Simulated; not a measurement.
# Do the potentials matter for GW? Te (P3_121) at Γ

How far do the atomic datasets move the G0W0 levels of Te (P3_121)?

Main program and level: unnamed code; G0W0 on PBE, plane waves, several kinds of atomic data.

Report form: the programs' logs are mostly left out.

## 1. The structure

Symmetry: P3_121, No. 152, trigonal system. Conventional cell: a = 4.457 Å, b = 4.457 Å, c = 5.929 Å, α = 90.00°, β = 90.00°, γ = 120.00°. Te has 2 Te at 2.84 Å nearest.

The cell and positions come from the Crystallography Open Database and are kept as given unless a step says otherwise. Spin-orbit coupling is left out unless a step names it.

## 2. PAW set soft_1 data

Now the one-shot GW correction: screening in the RPA, then the self-energy of the levels asked for. This step takes PAW set soft_1 files.

This step: G0W0 on PBE, plane waves, PAW; PAW set soft_1.

input.yaml

```yaml
crystal:
  lattice:
    - [4.4572, 0.0, 0.0]
    - [-2.2286, 3.8600484297, 0.0]
    - [0.0, 0.0, 5.929]
  atoms:
    - { symbol: Te, position: [0.2633, 0.0, 0.3333333333] }
    - { symbol: Te, position: [0.0, 0.2633, 0.6666666667] }
    - { symbol: Te, position: [0.7367, 0.7367, 0.0] }
kpoints:
  mp_grid: { grid: [6, 6, 2] }
hamiltonian:
  xc: pbe
  pseudopotentials: { kind: paw, paw: { folder: soft_1 } }
scf:
  occupations: { method: fixed }
gw:
  n_empty_bands: 425
  ecut_chi: 150.0
  qp_bands: [v6, c3]
  qp_kpoints: [[0, 0, 0]]
  screening: { model: contour_deformation }
```

Command:

```
> dft run input.yaml --threads 2 --pin off --max-ram 73728MiB --backend cuda --events-out ev --progress --plain --runs-dir out --devices 1 --max-vram 13GiB
```

It took 16 s on 1 × NVIDIA H100 80GB HBM3 (shared by 6 runs) with 2 threads of AMD EPYC 7R13 (Zen 3), shared host; peak memory 1.4 GiB; 22 s of CPU time.

This step gave:

| Item | Value |
| --- | --- |
| bands summed | 449 |
| RPA ε∞ on this mesh (eigenvalues) | 53.28, 617.7, 617.7 |
| plane waves in the screening matrix | 449 |
| q-points in the mesh | 72 |
| least direct G0W0 gap on the computed points | 2.062 eV |

## 3. Hard PAW data

This step: G0W0 on PBE, plane waves, PAW.

input.yaml: that of step 2 with these lines changed.

```diff
@@ -13,3 +13,3 @@
   xc: pbe
-  pseudopotentials: { kind: paw, paw: { folder: soft_1 } }
+  pseudopotentials: { kind: paw, source: dft }
 scf:
```

Elapsed: 21 s, on 1 × NVIDIA H100 80GB HBM3 (shared by 6 runs) with 2 threads; peak memory 1.7 GiB.

This step gave:

```
bands summed                                 : 449
RPA ε∞ on this mesh (eigenvalues)            : 53.16, 606.0, 606.0
plane waves in the screening matrix          : 449
q-points in the mesh                         : 72
least direct G0W0 gap on the computed points : 2.057 eV
```

## 4. Norm-conserving data

This step: G0W0 on PBE, plane waves, norm-conserving pseudopotentials.

input.yaml: that of step 3 with these lines changed.

```diff
@@ -13,3 +13,3 @@
   xc: pbe
-  pseudopotentials: { kind: paw, source: dft }
+  pseudopotentials: { kind: nc }
 scf:
```

It took 26 s on 1 × NVIDIA H100 80GB HBM3 (shared by 6 runs) with 2 threads; peak memory 2.3 GiB.

Numbers from this step:

```yaml
bands_summed: 449
rpa_eps_infinity_on_this_mesh_eigenvalues: 54.14, 751.6, 751.6
plane_waves_in_the_screening_matrix: 449
least_direct_g0w0_gap_on_the_computed_points: 2.059 eV
```

## 5. All-electron data

This step: G0W0 on PBE, plane waves, all-electron datasets made for the crystal.

input.yaml: that of step 4 with these lines changed.

```diff
@@ -13,3 +13,3 @@
   xc: pbe
-  pseudopotentials: { kind: nc }
+  pseudopotentials: { kind: all_electron }
 scf:
```

It took 2.3 min on 1 × NVIDIA H100 80GB HBM3 (shared by 6 runs) with 2 threads; peak memory 6.8 GiB; 3.7 min of CPU time.

Numbers from this step:

```
bands summed                                 : 503
RPA ε∞ on this mesh (eigenvalues)            : 52.88, 571.6, 571.6
plane waves in the screening matrix          : 449
least direct G0W0 gap on the computed points : 2.056 eV
```

## 6. The levels at Γ

PBE levels at Γ, in eV from the top filled level at Γ, which need not be the valence top:

| band | PAW set soft_1 | hard PAW | norm-conserving | all-electron |
| --- | --- | --- | --- | --- |
| v6 | -2.333 | -2.333 | -2.333 | -2.327 |
| v5 | -2.050 | -2.049 | -2.046 | -2.043 |
| v4 | -2.050 | -2.049 | -2.046 | -2.043 |
| v3 | -0.903 | -0.903 | -0.903 | -0.902 |
| v2 | -0.903 | -0.903 | -0.903 | -0.902 |
| v1 | 0.000 | 0.000 | 0.000 | 0.000 |
| c1 | 1.791 | 1.792 | 1.781 | 1.797 |
| c2 | 1.791 | 1.792 | 1.781 | 1.797 |
| c3 | 2.415 | 2.416 | 2.409 | 2.422 |

G0W0 levels at Γ, in eV from the top filled level at Γ, which need not be the valence top:

| band | PAW set soft_1 | hard PAW | norm-conserving | all-electron |
| --- | --- | --- | --- | --- |
| v6 | -2.297 | -2.293 | -2.297 | -2.293 |
| v5 | -1.998 | -1.994 | -1.992 | -1.992 |
| v4 | -1.998 | -1.994 | -1.992 | -1.992 |
| v3 | -0.884 | -0.880 | -0.886 | -0.888 |
| v2 | -0.884 | -0.880 | -0.886 | -0.888 |
| v1 | 0.000 | 0.000 | 0.000 | 0.000 |
| c1 | 2.062 | 2.056 | 2.059 | 2.056 |
| c2 | 2.062 | 2.056 | 2.059 | 2.056 |
| c3 | 2.694 | 2.688 | 2.695 | 2.689 |

Times are wall times on 1 × NVIDIA H100 80GB HBM3 (shared by 6 runs) with 2 threads of AMD EPYC 7R13 (Zen 3), shared host, good to a factor of about two.

| data | cutoff (eV) | plane waves | electrons | time | host memory (GiB) |
| --- | --- | --- | --- | --- | --- |
| PAW set soft_1 | 420 | 2017 | 48.0 | 16 s | 1.4 |
| hard PAW | 640 | 3727 | 48.0 | 21 s | 1.7 |
| norm-conserving | 1120 | 8649 | 48.0 | 26 s | 2.3 |
| all-electron | 2805 | 34269 | 156.0 | 2.3 min | 6.8 |

## 7. Summary of results

```yaml
paw_set_soft_1: direct gap at Γ 2.06 eV (start 1.79 eV)
hard_paw: direct gap at Γ 2.06 eV (start 1.79 eV)
norm_conserving: direct gap at Γ 2.06 eV (start 1.78 eV)
all_electron: direct gap at Γ 2.06 eV (start 1.80 eV)
settings: 6×6×2 mesh, 425 empty bands, screening to 150 eV
```

Against the all-electron run, the direct G0W0 gap at Γ differs by +0.01 eV (PAW set soft_1), +0.001 eV (hard PAW) and +0.003 eV (norm-conserving), and the starting gap by −0.01, −0.005 and −0.02 eV. The largest difference in any level is +0.01 eV, for v3 on hard PAW data. All runs share mesh, empty bands and screening cutoff, which are modest; harder data converge more slowly in bands, so part of the differences is basis error. On this mesh the RPA ε∞ passes 90, more than nearly any semiconductor shows; a coarse mesh does this where one point with a narrow direct gap carries much weight. The screening is then too strong, and the G0W0 gap should not be taken as the material's. The many-body steps are scalar-relativistic: spin-orbit coupling is not in them.

[Paths, hosts, dates, memory and timing lines, banners, echoed tables and standing remarks are left out of the program output.]

[Logs are printed without paths, hosts, clocks, repeated set-up lines and the standing remarks that a program may print on its own settings, such as how far it seeks lower states.]

[Runs of the session that timed out or met a known fault of the program may be left out.]

[Cells called generated may have been cut or substituted from an entry of the Crystallography Open Database or the Materials Project.]

[Hosts, paths, dates, database ids (printed as entryN), source tags and the programs' standing remarks are cut or masked in the printed files.]
